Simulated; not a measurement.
# A test for a periodic distortion in a T-HfTe2 monolayer in a cell of 2 units, part 3 of 3

Does a charge-density wave form in a T-HfTe2 monolayer in a cell of 2 units, and how would photoemission show it? Spin–orbit coupling is left out of the bands unless a step names it.

DFT, PBEsol, plane-wave PAW, default files, scalar-relativistic.

So far, work function, upper face (eV): step 2 (the plain sheet) 4.79; step 3 (relaxing the atoms) 4.81.

## Step 4: Unfolding onto the small cell (continued)

This run's widths, added to any smearing of the DOS itself: Gaussian 0.15 eV, Lorentzian 0.1 eV plus 0.05 an eV of depth. The intensity by binding energy, zero at the Fermi level; values in % of the maximum within 13 eV:

```
binding energy (eV)  21.2 eV  40.8 eV  1486.7 eV  5414.7 eV  8047.8 eV
                 -1    0.757    0.746      0.119      0.349      0.582
                  0     8.31     8.98      0.444       2.21       3.78
                  1     36.5     29.8       2.06       13.5       24.6
                  2     70.2     67.4       3.47       21.7       38.9
                  3     47.6     46.3       2.38       14.3       25.5
                  4     32.4     29.6       1.99       12.9       24.2
                  5     11.4     10.8      0.853       4.51       8.30
                  6     1.37     1.47      0.405      0.960       1.58
                  7    0.688    0.915      0.495      0.925       1.45
                  8    0.542    0.942      0.704       1.28       2.05
                  9    0.727     1.53       1.14       2.39       4.09
                 10     2.95     5.94       2.55       8.98       17.9
                 11     8.04     16.7       6.44       26.4       54.1
                 12        -     9.01       16.9       21.2       27.3
                 13        -     38.6       95.5       95.4       95.3
                 14        -     5.12       12.1       12.4       12.8
```

Maxima picked by a test of local sharpness, so broad peaks and shoulders can be missing; peaks within 0.45 eV of a curve's cut are left out. Valence peaks, by row:

```
photon energy (eV)  binding energy (eV)  height (% of the maximum within 13 eV)  main shell  its share (%)
              21.2                 10.7                                   11.79       Hf 5d          89.13
              21.2                 3.65                                   51.96       Te 5p          60.95
              21.2                  2.3                                     100       Hf 5d          57.52
              21.2                 1.25                                   44.05       Te 5p          69.52
              21.2                  0.1                                   10.42       Hf 5d           66.8
              40.8                 12.9                                   40.44       Hf 4f          97.86
              40.8                 10.7                                   22.28       Hf 5d          59.12
              40.8                  3.6                                   46.47       Hf 5d          54.86
              40.8                  2.3                                     100       Hf 5d          71.74
              40.8                  0.1                                   11.03       Hf 5d          78.73
              1487                 12.9                                     100       Hf 4f          99.86
              1487                  2.3                                    4.68       Te 5p          53.66
              5415                 12.9                                     100       Hf 4f           98.6
              5415                 10.7                                   31.95       Te 5s          83.15
              5415                 3.65                                   18.21       Te 5p          74.41
              5415                  2.3                                   28.71       Te 5p          63.09
              8048                 12.9                                     100       Hf 4f          96.84
              8048                 10.7                                   67.75       Te 5s          89.86
              8048                 3.65                                   33.26       Te 5p          75.89
              8048                  2.3                                   50.82       Te 5p          66.38
              8048                 1.25                                   29.21       Te 5p          83.54
```

From the Fermi level. The planar mean, electrostatic potential by z:

z (Å), planar mean, electrostatic potential (eV) and a bar from the least value:
```
        0       4.81 ##############################
        1       4.81 ##############################
        2       4.81 ##############################
        3       4.81 ##############################
        4       4.80 ##############################
        5       4.76 ##############################
        6       4.06 ############################
        7      -1.22 ################
        8      -3.18 ###########
        9      -8.10 
       10      -5.10 #######
       11       0.98 #####################
       12       1.99 #######################
       13       4.65 ##############################
       14       4.80 ##############################
       15       4.81 ##############################
       16       4.81 ##############################
       17       4.81 ##############################
       18       4.81 ##############################
```

Shapes are the site's partial DOS without matrix elements, which overweights lines from ligand s bands. Table of intensity, Hf L-beta5 by emission energy less the core level's binding energy, zero at the Fermi level; read off at these points:

emission energy less the core level's binding energy (eV), intensity, Hf L-beta5 (% of the unpolarised maximum) and a bar:
```
    -14.5        9.1 
    -14.0       10.4 
    -13.5       12.0 #
    -13.0       13.8 ##
    -12.5       15.9 ##
    -12.0       18.2 ###
    -11.5       20.4 ####
    -11.0       22.3 ####
    -10.5       23.5 #####
    -10.0       24.1 #####
     -9.5       24.3 #####
     -9.0       24.7 #####
     -8.5       25.6 #####
     -8.0       27.3 ######
     -7.5       29.9 #######
     -7.0       33.6 ########
     -6.5       38.7 ##########
     -6.0       45.2 ############
     -5.5       53.2 ###############
     -5.0       62.6 ##################
     -4.5       72.7 #####################
     -4.0       82.9 ########################
     -3.5       91.9 ###########################
     -3.0       98.0 #############################
     -2.5       99.9 ##############################
     -2.0       96.9 #############################
     -1.5       89.4 ###########################
     -1.0       79.2 #######################
     -0.5       68.1 ###################
      0.0       57.4 ################
      0.5       47.8 #############
      1.0       39.7 ##########
```

Window up to 4.0 eV. Shell moments, by row:

```
element  shell  occupied states an atom  centre of occupied part (eV)  rms width of occupied part (eV)  centre up to the window's top (eV)  rms width up to the window's top (eV)
     Te     5s                    1.795                        -10.23                            2.159                              -9.812                                  3.151
     Te     5p                    4.296                         -2.62                            1.364                              -1.683                                  2.362
     Hf     6s                   0.6834                        -6.997                            3.686                              -3.786                                   5.49
     Hf    6p*                   0.2219                        -3.283                            2.632                               1.491                                   3.16
     Hf     5d                    2.931                        -3.524                            2.753                              0.1394                                  3.179
     Hf     4f                       14                        -12.91                           0.2209                              -12.91                                 0.2522
```

Recipe: projected DOS times atomic cross section and asymmetry factor (unpolarised light, 60° from the beam), occupied states only, Fermi edge at 300 K, a Lorentzian width of 0.1 eV growing by 0.05 eV per eV of binding energy, and a resolution of 0.15 eV. Each atom is damped by exp[−depth/(λ cos θ)], θ = 60° from the normal, λ from the universal curve. Curves are cut 10 eV under the photon energy, above any shell that the free atom's threshold puts out of reach, or at the lower edge of the window: 11.2 eV at 21.2 eV, 14.9 eV at 40.8 eV, 14.9 eV at 1486.7 eV, 14.9 eV at 5414.7 eV and 14.9 eV at 8047.8 eV. A star in tables and legends marks shells that hold the states left over by the projection (0.5 % of the filled ones), a stand-in for orbitals that the files don't project on. Matrix elements of the solid and inelastic losses aren't modelled, nor non-dipole terms, which matter above 3 keV.

Share of each shell in the spectrum's area (%), by photon energy:

```
shell  21.2 eV  40.8 eV  1486.7 eV  5414.7 eV  8047.8 eV
Te 5s      0.4      4.1        2.8       17.4       27.5
Te 5p     51.0     27.8        5.0       21.4       27.3
Hf 6s      0.0      0.1        0.1        1.0        1.6
Hf 5d     48.4     50.0        2.6        7.5        7.9
Hf 4f      0.0     17.9       89.4       52.6       35.5
```

States with weight above 0.08 nearest the zero at K of the zone, within the window kept, -4.0 to 1.1 eV (levels that the program groups as degenerate share a row):

```
E (eV)  weight, total
 -3.70           1.00
 -3.70           1.00
 -2.50           1.00
 -2.18           1.00
 -2.18           1.00
```

States with weight above 0.08 nearest the zero at Γ of the zone, within the window kept, -4.0 to 1.1 eV (levels that the program groups as degenerate share a row):

```
E (eV)  weight, total
 -2.23           1.00
 -2.23           1.00
 -1.33           1.00
  0.24           1.00
  0.25           0.98
  0.81           1.00
  0.81           1.00
  1.01           1.00
```

States with weight above 0.08 nearest the zero at M of the zone, within the window kept, -4.0 to 1.1 eV (levels that the program groups as degenerate share a row):

```
E (eV)  weight, total
 -3.69           1.00
 -2.58           1.00
 -2.30           1.00
 -1.83           1.00
 -1.18           1.00
 -0.01           0.98
```

The largest force component on a free atom is 0.013 eV/Å, so the atoms are at rest for these settings too. At the Fermi level the DOS is 1.43 states/eV a cell, and on the broadened curves Hf 5d holds 64 % of the total there.

## Step 5: Summary of results

```yaml
least_gap_of_the_main_run_on_its_meshes_and_path: under 0.05 eV or none
weight_of_the_stored_levels_near_the_edges_6_ev_each_way_at_most_held_by_levels_of_under_half_a_state: 2 %, in 0.5 levels a point
work_function_upper_face: 4.81 eV
strongest_listed_peak_within_13_ev_of_the_zero_at_1486p7_ev: 12.9 eV binding, mostly Hf 4f
strongest_listed_peak_within_13_ev_of_the_zero_at_21p2_ev: 2.3 eV binding, mostly Hf 5d
hf_5d_centre_of_the_filled_part: -3.52 eV (2.9 states an atom)
dos_at_the_fermi_level_a_formula_unit_s_cell: 0.71 against 0.76 states/eV in the plain cell (other meshes)
```

What this shows: In a T-HfTe2 monolayer in a cell of 2 units, 93 % of the unfolded weight of the stored levels near the edges (6 eV each way at most) lies in levels of weight 0.8 or more, which follow one band of the small cell, and 2 % in levels under 0.5; close or degenerate levels can share a band's weight without a visible splitting, and the cell has no clear gap on its mesh. The gain in energy isn't known, since no plain cell was relaxed on a matching mesh. After relaxation the atoms stand up to 0.01 Å off the plain lattice's sites, so the start's displacements died away: from this one start no distortion of this period was found. At 21.2 eV the valence spectrum has its highest listed peaks within 10.8 eV at 1.2 eV (Te 5p), 2.3 eV (Hf 5d) and 3.6 eV (Te 5p). At 1486.7 eV the valence spectrum has its highest listed peak within 13 eV at 12.9 eV (Hf 4f). The shell named is the one with most of the intensity, cross sections included, not always the one with most states there. In the main run, from 1486.7 eV towards hard X-rays the Te 5s share grows by 25 points, as its cross section falls more slowly with photon energy than those of the shells it gains on. The structure comes from a computed Materials Project entry, not from a measurement. Semilocal functionals put filled localised shells such as Hf 4f too near the top of the filled states. Small or evenly spaced maxima in the DOS and spectra can be ripples of the k-mesh. Spin–orbit coupling is left out, which matters for the heavy atoms here. Point labels of the unfolded spectra are those of the small cell's ideal zone; band tables of other cells use their own zones, and a strained cell shifts the points a little. In an ordered cell, fractional weights come from the new period, which folds the small cell's bands onto each other and mixes them.

Wall times of the underlying runs (PBEsol, HfTe2, cutoff 420 eV), all on 4 threads of Arm Neoverse V1, shared host:

| run | atoms | k-mesh | wall time |
| --- | --- | --- | --- |
| SCF, bands and DOS | 3 | 18×18×1 | 11 s |
| relaxation of atoms | 6 | 6×10×1 | 99 s |
| SCF, states at listed k-points, fields at the nuclei and DOS | 6 | 8×12×1 | 1.9 min |

[Logs are printed without paths, hosts, clocks, repeated set-up lines and the standing remarks that a program may print on its own settings, such as how far it seeks lower states.]

[Hosts, paths, dates, database ids (printed as entryN), source tags and the programs' standing remarks are cut or masked in the printed files.]

[Maps of the electrostatic potential energy from the program leave out the sawtooth potential of an applied field or a dipole correction, so their vacuum need not be flat; work functions include it.]
